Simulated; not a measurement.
# The complex Ca_Al-Bi_N in AlN (P6_3mc) at charge +1, part 2 of 2

Wanted: the geometry of Ca_Al-Bi_N at charge +1 in AlN (P6_3mc), and the states that it brings. We take a cell of 72 host atoms with 1 Al and 1 N taken out and 1 Ca and 1 Bi put in.

Plane-wave PAW DFT, r2SCAN; relaxation and single points of a defect supercell at fixed charge in a uniform background.

So far: Set-up; Relaxation, r2SCAN.

## 3. Single point on the relaxed structure

Level of this step: plane-wave PAW DFT, r2SCAN; single point of a charged defect supercell on the structure relaxed with r2SCAN; PAW set soft_1.

The relaxed structure is kept and the sampling changed to a 2×2×2 shifted mesh. This run also reports how far each state near the gap is spread, and the spin density at the nuclei.

The sampling is now a 2×2×2 shifted mesh.

File qp1_M2.point/input.yaml:

```yaml
crystal:
  checkpoint: "../qp1_M2.relax.run"
  host: checkpoint
total_charge: 1
basis:
  ecutwfc: 500
  xc_grid: 2
hamiltonian:
  xc: r2scan
  pseudopotentials: { kind: paw, paw: { folder: soft_1 } }
kpoints:
  mp_grid: { grid: [2, 2, 2], shift: [0.5, 0.5, 0.5] }
magnetization:
  spin_polarized: true
  initial_magnetization: 2
  spin_locking: { lock_magnetization: hard }
scf:
  occupations: { method: fermi_dirac, width: 0.01 }
  max_iter: 60
output:
  forces: true
  eigenvalues: true
  charged_corrections:
    epsilon: [4.49, 4.49, 4.72]
    static_epsilon: [8.15, 8.15, 9.65]
    defect_position: [0.333333, 0.5, 0.47]
  eigenstates: { localisation: true }
  populations: true
  efg: {}
  band_densities: [{ bands: [v1, v1] }, { bands: [c1, c1] }]
  write_density: true
  write_potential: true
  volumetric_format: npy
  elf: true
checkpoint:
  read: "../qp1_M2.relax.run"
  write: "../qp1_M2.point.run"
  compress: false
  write_wavefunctions: false
  write_every: 100000
```

The run is started by

```
dft run input.yaml --threads 4 --pin off --max-ram 7536MiB --backend cpu --events-out ev --progress --plain --runs-dir out
```

Numbers of over 12 decimals in the logs are rounded to 6 here.

Output:

```text
[...]
crystal.checkpoint: the structure is that of <dir>, a `relax` run, at its step 14: its result, under r2scan at a charge of 1 e; 72 atoms read, 0 with a starting moment; crystal.structure_sha256 for this input is
Bi: output.efg is read without spin–orbit coupling, which moves field gradients at and beside such atoms by some per cent and up to a factor of two; PAW files take it under magnetization.noncollinear and magnetization.spin_orbit
[...]
Crystal: 72 atoms, lattice volume = 748.907 Å³
Basis set: ecut = 500 eV, 18913 PW (Γ), exchange–correlation on 144×144×150 points (8 copies of the dense FFT grid, shifted against one another)
Bands: 225, of which v1, the nominal top of the filled ones, is band 152 counted from 1 (151 counted from 0)
Symmetry: 1 space group operations
[...]
k-points: 4 of 8 (time reversal used)
[...]
Stability of the state it starts from, as read at its close in the collinear treatment: not read, because the mixer in use, unlike msr1, does not test its closes by its own steps (another_mixer); its run was given moments
Starting moments: Σ|m| = 2 μB on 72 of 72 sites; this step starts from the density that it was given
[...]
SCF iter  13: F=-46730.836369 eV  HF=-46730.836369 eV  |F-HF|=1.32e-9  |Δ(HF+E_count)|=   1.61e-8  Δρ=7.05e-7 (↑6.50e-7 ↓7.05e-7)  dr2=8.90e-9  dr2_τ=8.36e-11  dr2_m=1.71e-10  M=2.000 μB ∫|m|=2.197 μB  ethr=1.23e-11  ⟨swp⟩=7.0  Hψ=8347  notcnv=0
SCF 1 converged in 13 iterations: F = -46730.836369 eV  dr2 = 8.90e-9
[...]
this state was not tested for a lower state beside it, because the mixer in use, unlike msr1, does not test its closes by its own steps (another_mixer; see scf.mixing.algorithm and scf.lower_state_search)
SCF converged after 13 iterations
Magnetization: 2.0000 μB (153.0000 up, 151.0000 down)
Absolute magnetization: 2.2139 μB (∫|ρ↑−ρ↓|, with the PAW one-centre terms)
[...]
Per-site moments (μB) at R_I (Å): [(-6.728159774881481e-5, 0.772823), (0.00867245, 0.753086), (0.00531328, 0.754239), [... 69 left out ...]
Free energy (F): -46730.836369 eV
[...]
Internal energy: -46730.836369 eV  (E = F + TS)
E sigma→0 (E₀):  -46730.836369 eV
Fermi energy:    9.678588 (↑ 11.073946, ↓ 9.678588) eV
[...]
--- Forces (eV/Å), atoms counted from 1 ---
  atom   1  Al     0.02615729     0.01630067    -0.03260414
  atom   2  Al     0.12295144    -0.06206473     0.03820055
  [... 6 atoms left out ...]
  atom   9  Al     0.08600911    -0.04889272     0.06105469
  atom  10  Al     0.14444358    -0.05301181    -0.04517095
  atom  11  Bi    -0.13663544    -0.06012916    -0.02480600
  [... 1 atom left out ...]
  atom  13  Al    -0.00566110     0.05191478    -0.02599317
  [... 20 atoms left out ...]
  atom  34  Ca     0.06989055    -0.09078073     0.04742118
  atom  35  N      0.19152091     0.01688678     0.06669995
  atom  36  N     -0.06423049     0.09295629    -0.05802018
  [... 3 atoms left out ...]
  atom  40  N     -0.02286655     0.01495768     0.07715613
  [... 2 atoms left out ...]
  atom  43  N     -0.05560425    -0.07660591    -0.03226799
  [... 29 atoms left out ...]
  max |Σ_I F_I| component: 2.89e-2 eV/Å
--- PAW observables at the nuclei: V_zz in 10²¹ V/m², potentials from the cell's mean, atoms counted from 1 ---
  [... 2 lines on atoms farther from the defect left out ...]
  atom   2  Al V_zz =    +2.894842   η = 0.5200   by run symmetry: allowed
            electrostatic potential = -1231.838467 V   contact ρ = 10109.518749 e/Å³   contact ρ_s (e/Å³): all electrons +0.172291, valence +0.152436
  [... 12 lines on atoms farther from the defect left out ...]
  atom   9  Al V_zz =    +3.679776   η = 0.1049   by run symmetry: allowed
[...]
atom  10  Al V_zz =    +3.501088   η = 0.3391   by run symmetry: allowed
[...]
atom  11  Bi V_zz =  -128.460618   η = 0.1436   by run symmetry: allowed
[...]
atom  13  Al V_zz =    +2.799732   η = 0.6334   by run symmetry: allowed
[...]
atom  34  Ca V_zz =    +6.456189   η = 0.6175   by run symmetry: allowed
[...]
atom  35  N  V_zz =    -2.089193   η = 0.4886   by run symmetry: allowed
[...]
atom  36  N  V_zz =    +1.184206   η = 0.9485   by run symmetry: allowed
[...]
atom  40  N  V_zz =    -2.000071   η = 0.3255   by run symmetry: allowed
[...]
atom  43  N  V_zz =    -2.227960   η = 0.2470   by run symmetry: allowed
[...]
F Makov-Payne    = n/a  (the rows are of the electrons' constant alone; dft place-levels tells what screens the charge)
[...]
--- Band table (eV; the first three rows and the last of 8) ---
[...]
[... further k-points left out ...]
--- Löwdin populations: 72 sites ---
  site symbol       q [e]    m [muB]
     0     Al      1.8403    -0.0007
     1     Al      2.0489     0.0523
  [... 6 atoms left out ...]
     8     Al      1.9522     0.0112
     9     Al      2.0430     0.0710
    10     Bi     14.8524     1.0235
  [... 1 atom left out ...]
    12     Al      1.8651     0.0006
  [... 20 atoms left out ...]
    33     Ca      8.1227     0.0087
    34      N      6.1474     0.1351
    35      N      6.0053     0.2073
  [... 3 atoms left out ...]
    39      N      6.1434     0.0282
  [... 2 atoms left out ...]
    42      N      6.1800     0.0637
  [... 29 atoms left out ...]
  spilling = 0.009212 (of n_electrons = 304.000000)
--- Band densities, each state counted as filled ---
  window                                       electrons  max residual (eV)  cut levels
  bands: [v1, v1]                    1.000000 + 1.000000             1.7e-4           0
  bands: [c1, c1]                    1.000000 + 1.000000             1.3e-4           0
```

The job ended after 4.3 min (4 threads of Arm Neoverse V1, shared host; peak memory 4.8 GiB).

Under r2SCAN at a 2×2×2 shifted mesh the largest force component on this structure is 0.19 eV/Å, so it isn't at rest in these settings.

States next to the filling edge at the first k-point, on the run's own zero (eigenstates.tsv). The participation number counts the atoms that a state is spread over, of 72; bands count from 0.

```tsv
spin	band	energy (eV)	occupation	participation	largest share on	share
down	145	7.180	1.00	34.3	N43	0.08
down	146	7.258	1.00	25.0	N35	0.12
down	147	7.391	1.00	12.5	N40	0.23
down	148	7.565	1.00	9.5	N35	0.28
down	149	7.887	1.00	6.6	N43	0.34
down	150	9.301	1.00	6.3	Bi11	0.35
down	151	9.866	0.00	6.4	Bi11	0.34
down	152	10.158	0.00	5.5	Bi11	0.38
down	153	13.063	0.00	28.2	Al10	0.09
down	154	13.222	0.00	23.9	Ca34	0.16
down	155	13.384	0.00	42.6	Ca34	0.06
up	147	7.316	1.00	21.4	N40	0.13
up	148	7.438	1.00	13.3	N35	0.20
up	149	7.734	1.00	6.9	N43	0.35
up	150	8.774	1.00	7.1	Bi11	0.33
up	151	8.875	1.00	6.4	Bi11	0.34
up	152	9.109	1.00	6.6	Bi11	0.31
up	153	13.044	0.00	28.2	Al10	0.09
up	154	13.173	0.00	23.3	Ca34	0.17
up	155	13.345	0.00	41.0	Ca34	0.09
up	156	13.430	0.00	46.7	Ca34	0.06
up	157	13.522	0.00	51.2	Ca34	0.07
```

Under r2SCAN at the first k-point of a 2×2×2 shifted mesh, the highest filled state is spin down, spread over 6 of 72 atoms, and the lowest empty one, 0.57 eV above it, is spin down, spread over 6 of 72 atoms.

Valence electrons by atom (Löwdin), nearest atoms first, with the excess over far atoms of the same element, which can also hold differences between inequivalent host sites (the log counts sites from 0):

```tsv
atom	distance from the centre (Å)	electrons	excess
Bi11	0.65	14.852	-
Ca34	2.09	8.123	-
N35	2.60	6.147	0.078
Al2	2.61	2.049	0.198
Al10	2.64	2.043	0.192
N43	2.72	6.180	0.111
N40	2.97	6.143	0.075
Al13	3.04	1.865	0.015
```

The largest moments in the atoms' spheres: Bi11 0.30, N36 0.16, N35 0.10, N12 0.06, N43 0.05, N59 0.04 μB.

Isotropic hyperfine couplings from the contact spin densities (Fermi contact term with core polarisation, no dipolar part), the largest:

```tsv
atom	isotope	distance from the centre (Å)	contact spin density (e/Å³)	A (MHz)
Bi11	209Bi	0.65	16.7	902.9
Al10	27Al	2.64	0.388	33.5
Al9	27Al	3.20	-0.176	-15.2
Al2	27Al	2.61	0.172	14.9
Al58	27Al	4.00	0.153	13.2
N36	14N	3.10	0.524	12.5
N35	14N	2.60	0.464	11.1
N12	14N	3.76	0.304	7.3
Al38	27Al	5.06	0.0804	6.9
Al14	27Al	5.38	0.0766	6.6
```

Spin density in the ac plane at fractional y = 0.500, through the centre, with atoms of Bi and N and Al within 0.45 Å of it.

Values in e/Å³, 13 rows by 16 columns, each cell a mean:
```
0.00 0.00 0.00 0.00 0.00 0.00 0.00 0.00 0.00 0.01 0.00 0.00 0.00 0.00 0.00 0.00
0.00 0.00 0.00 0.00 0.00 0.00 0.00 0.00 0.00 0.00 0.00 0.00 0.00 0.00 0.00 0.00
0.00 0.00 0.00 0.00 0.00 0.00 0.00 0.00 0.00 0.00 0.00 0.00 0.00 0.00 0.00 0.00
0.00 0.01 0.01 0.00 0.00 0.00 0.01 0.00 0.00 0.00 0.00 0.00 0.00 0.00 0.00 0.00
0.00 0.01 0.00 0.00 0.01 0.00 0.00 0.00 0.00 0.00 0.00 0.00 0.00 0.00 0.00 0.00
0.00 0.01 0.03 0.03 0.04 0.06 0.05 0.01 0.00 0.00 0.00 0.00 0.00 0.00 0.00 0.00
0.00 0.03 0.08 0.04 0.02 0.07 0.12 0.03 0.01 0.02 0.00 0.00 0.00 0.00 0.00 0.01
0.00 0.02 0.07 0.04 0.05 0.05 0.10 0.03 0.01 0.03 0.01 0.01 0.00 0.01 0.01 0.02
0.00 0.01 0.04 0.09 0.09 0.08 0.05 0.01 0.00 0.00 0.00 0.00 0.00 0.00 0.00 0.00
0.00 0.01 0.00 0.03 0.04 0.01 0.01 0.01 0.00 0.00 0.00 0.00 0.00 0.00 0.00 0.00
0.00 0.03 0.02 0.00 0.00 0.01 0.08 0.03 0.00 0.00 0.00 0.00 0.00 0.00 0.00 0.00
0.01 0.00 0.00 0.00 0.00 0.00 0.00 0.02 0.01 0.00 0.00 0.00 0.00 0.00 0.00 0.00
0.00 0.00 0.00 0.00 0.00 0.00 0.00 0.00 0.00 0.00 0.00 0.00 0.00 0.00 0.00 0.00
```
Columns run along a (9.3 Å), rows up along c (10.0 Å). Atoms in or near the plane, at fractional coordinates: Bi at (0.28, 0.42), N at (0.10, 0.70), N at (0.44, 0.75), Al at (0.78, 0.49), N at (0.90, 0.44), N at (0.78, 0.19), Al at (0.78, 0.00), N at (0.77, 0.68).

Electrostatic potential energy in the ac plane at fractional y = 0.500, through the centre, with atoms of Bi and N and Al within 0.45 Å of it. With pseudopotentials it is smooth inside the atoms' cores, unlike the true potential.

Ten even steps from '_' (-24 eV) to '@' (11 eV), each cell a mean:
```
++++**++**--..==##++**##++**++::==**++**++++**----**
##++++**%%++--**%%**++++++##++--++%%##****##++....**
@@%%%%%%@@%%%%@@@@%%######%%%%%%%%@@@@@@@@@@%%****@@
@@@@@@@@%%##**##%%@@@@@@@@%%##**##%%@@@@@@@@%%####%%
%%@@@@@@##++++++**%%++++####++++++##@@@@@@%%**++++**
####**##**++**++++++..__++**++++++**%%%%%%##++****++
##::..==**++++++**##----####++++++##==::==**++++++++
##--..++%%##**##%%@@@@@@@@%%####%%%%::__::####****##
@@%%##%%@@@@@@@@@@@@@@@@@@%%%%%%@@@@##==**@@@@%%%%@@
%%####%%@@@@@@@@@@@@@@%%%%####%%@@@@@@%%%%%%@@@@@@@@
**++++**%%@@@@%%%%@@@@%%######%%@@%%**++++**%%@@@@%%
++++++++####++----++%%%%%%%%%%@@@@##++####++##%%%%##
**++++**##==________++%%@@@@%%****##++##%%++++--..==
%%%%%%%%##..________--%%@@@@##----##**++++****::__==
@@@@@@@@%%--________==%%@@@@@@**##@@@@%%%%%%%%##**%%
@@@@@@@@@@**::__..--##@@@@@@%%%%%%@@@@@@@@@@%%%%##%%
%%@@@@@@@@@@##**##%%@@@@@@##**++**%%@@@@@@%%**++++++
##@@@@@@@@%%####%%@@@@@@%%**++**++**%%%%%%##++****++
##++==**%%**++++##%%**++##**++**++****::::**++****++
##::__==**++**++++##::..==##**++**%%++....**##**++**
@@**++****++**++++##++==##@@@@%%%%@@%%****@@@@%%%%@@
@@%%%%%%%%**++++##%%%%%%@@@@@@@@@@@@%%####%%@@@@@@@@
**++++**%%%%%%%%%%%%##**##@@@@@@@@##++++++**%%@@@@@@
++++**++####**##%%**++++++##%%%%%%**++##**++##%%%%%%
```
Columns run along a (9.3 Å; values clipped at the 3rd and 97th percentile), rows up along c (10.0 Å). Atoms in or near the plane, at fractional coordinates: Bi at (0.28, 0.42), N at (0.10, 0.70), N at (0.44, 0.75), Al at (0.78, 0.49), N at (0.90, 0.44), N at (0.78, 0.19), Al at (0.78, 0.00), N at (0.77, 0.68).

Valence density in the ac plane at fractional y = 0.500, through the centre, with atoms of Bi and N and Al within 0.45 Å of it. It is the smooth field of the valence electrons, not physical close to the nuclei.

Values in e/Å³, 13 rows by 16 columns, each cell a mean:
```
0.4 0.2 0.5 1.6 1.5 0.5 0.1 0.2 0.9 1.8 1.1 0.3 0.2 0.8 1.9 1.3
0.2 0.1 0.2 0.5 0.5 0.3 0.3 0.3 0.4 0.7 0.4 0.2 0.1 0.4 0.9 0.6
0.3 0.4 0.3 0.2 0.2 0.6 1.4 1.1 0.4 0.2 0.2 0.3 0.3 0.2 0.2 0.2
1.2 2.0 1.0 0.2 0.2 0.7 1.6 1.3 0.4 0.2 0.5 1.5 1.6 0.6 0.1 0.3
0.7 1.1 0.5 0.2 0.1 0.2 0.2 0.2 0.2 0.1 0.4 1.3 1.4 0.5 0.1 0.2
0.2 0.2 0.2 0.2 0.2 0.2 0.1 0.2 0.3 0.2 0.2 0.3 0.3 0.2 0.2 0.2
0.4 0.2 0.3 0.8 2.3 1.9 0.5 0.2 0.4 0.8 0.7 0.3 0.1 0.5 1.2 1.2
0.4 0.2 0.3 1.7 5.8 4.7 1.0 0.2 0.5 1.4 1.1 0.4 0.2 0.5 1.6 1.5
0.2 0.1 0.1 0.5 1.5 1.2 0.3 0.1 0.2 0.4 0.3 0.2 0.1 0.2 0.4 0.4
0.5 0.6 0.4 0.2 0.2 0.3 0.5 0.5 0.3 0.1 0.3 0.7 0.9 0.5 0.1 0.2
1.1 2.0 1.0 0.3 0.2 0.6 1.6 1.6 0.5 0.2 0.4 1.4 2.0 0.8 0.2 0.3
0.5 0.8 0.5 0.2 0.2 0.4 0.8 0.7 0.2 0.1 0.2 0.5 0.6 0.3 0.1 0.2
0.2 0.2 0.4 0.7 0.7 0.3 0.2 0.2 0.4 0.5 0.4 0.2 0.1 0.3 0.5 0.4
```
Columns run along a (9.3 Å), rows up along c (10.0 Å). Atoms in or near the plane, at fractional coordinates: Bi at (0.28, 0.42), N at (0.10, 0.70), N at (0.44, 0.75), Al at (0.78, 0.49), N at (0.90, 0.44), N at (0.78, 0.19), Al at (0.78, 0.00), N at (0.77, 0.68).

From the caveats of place-levels on the r2SCAN run of this state at a 2×2×2 shifted mesh, each cut to its opening words:

- charge +1 (2 μB): it parts from the run at its places by a charge that spreads by about 1.9 Å along one vector (1.7 Å or more is wide), by its potential at epsilon [4.49, 4.49, [...]
- charge +1 (2 μB): the far atoms show a dipole or second moment of the defect's charge, for which the correction takes or leaves out 0.194 eV: further moments aren't read, and [...]
- charge +1 (2 μB): flagged: stability check not made

## 4. Outcome

```yaml
charge: +1
total_moment: 2.00 μB, locked in the input
energy_gained_in_the_first_finished_relaxation_of_this_state_as_set_up: 26.14 eV, from the randomly displaced start
largest_displacement_from_the_ideal_sites: 1.16 Å
atoms_nearest_to_the_centre: Bi 0.65, Ca 2.09, N 2.60, Al 2.61, Al 2.64, N 2.72 Å
correction_by_place_levels_image_charge_and_alignment_r2scan: 0.84 eV
highest_filled_state_at_the_first_k_point: spin down, spread over 6 of 72 atoms
lowest_empty_state_at_the_first_k_point: 0.57 eV above it, spin down, spread over 6 of 72 atoms
```

At charge +1 the cell relaxes by 26.14 eV from its start (a figure that depends in part on that start) in its first finished relaxation; after the last one (r2SCAN) atoms stand up to 1.16 Å from the ideal sites; at the first k-point the highest filled state is spread over 6 of 72 atoms and the lowest empty one lies 0.57 eV above it. place-levels (r2SCAN) holds charge +1 at 2 μB (lowest) and 0 μB (0.09 eV over the lowest), and puts (+1/0) at 1.70 eV above the valence top, with a gap of 4.88 eV. The energy fell by 26.137 eV from the randomly displaced start; against the sites as typed, Ca34 ends farthest off, by 1.16 Å, once the mean shift is taken out. Against a neutral run at the same places, place-levels reads the difference in charge as wide (1.92 Å where it is widest against the cell, wide from 1.72 Å); the carrier so read can be that of either run. What this leaves open: r2SCAN makes the gap too small and tends to spread out bound carriers; spin–orbit coupling, which can matter with heavy atoms, is left out; force components of up to 0.19 eV/Å remain in a run at the final settings.

[Logs are printed without paths, hosts, clocks, repeated set-up lines and the standing remarks that a program may print on its own settings, such as how far it seeks lower states.]

[Hosts, paths, dates, database ids (printed as entryN), source tags and the programs' standing remarks are cut or masked in the printed files.]

[A defect's name tells the site on which it was built; relaxed atoms can leave that site.]

[For some hosts the program warned that the k-mesh of the response run may be too coarse for force constants and the static dielectric constant; such warnings are not shown here.]
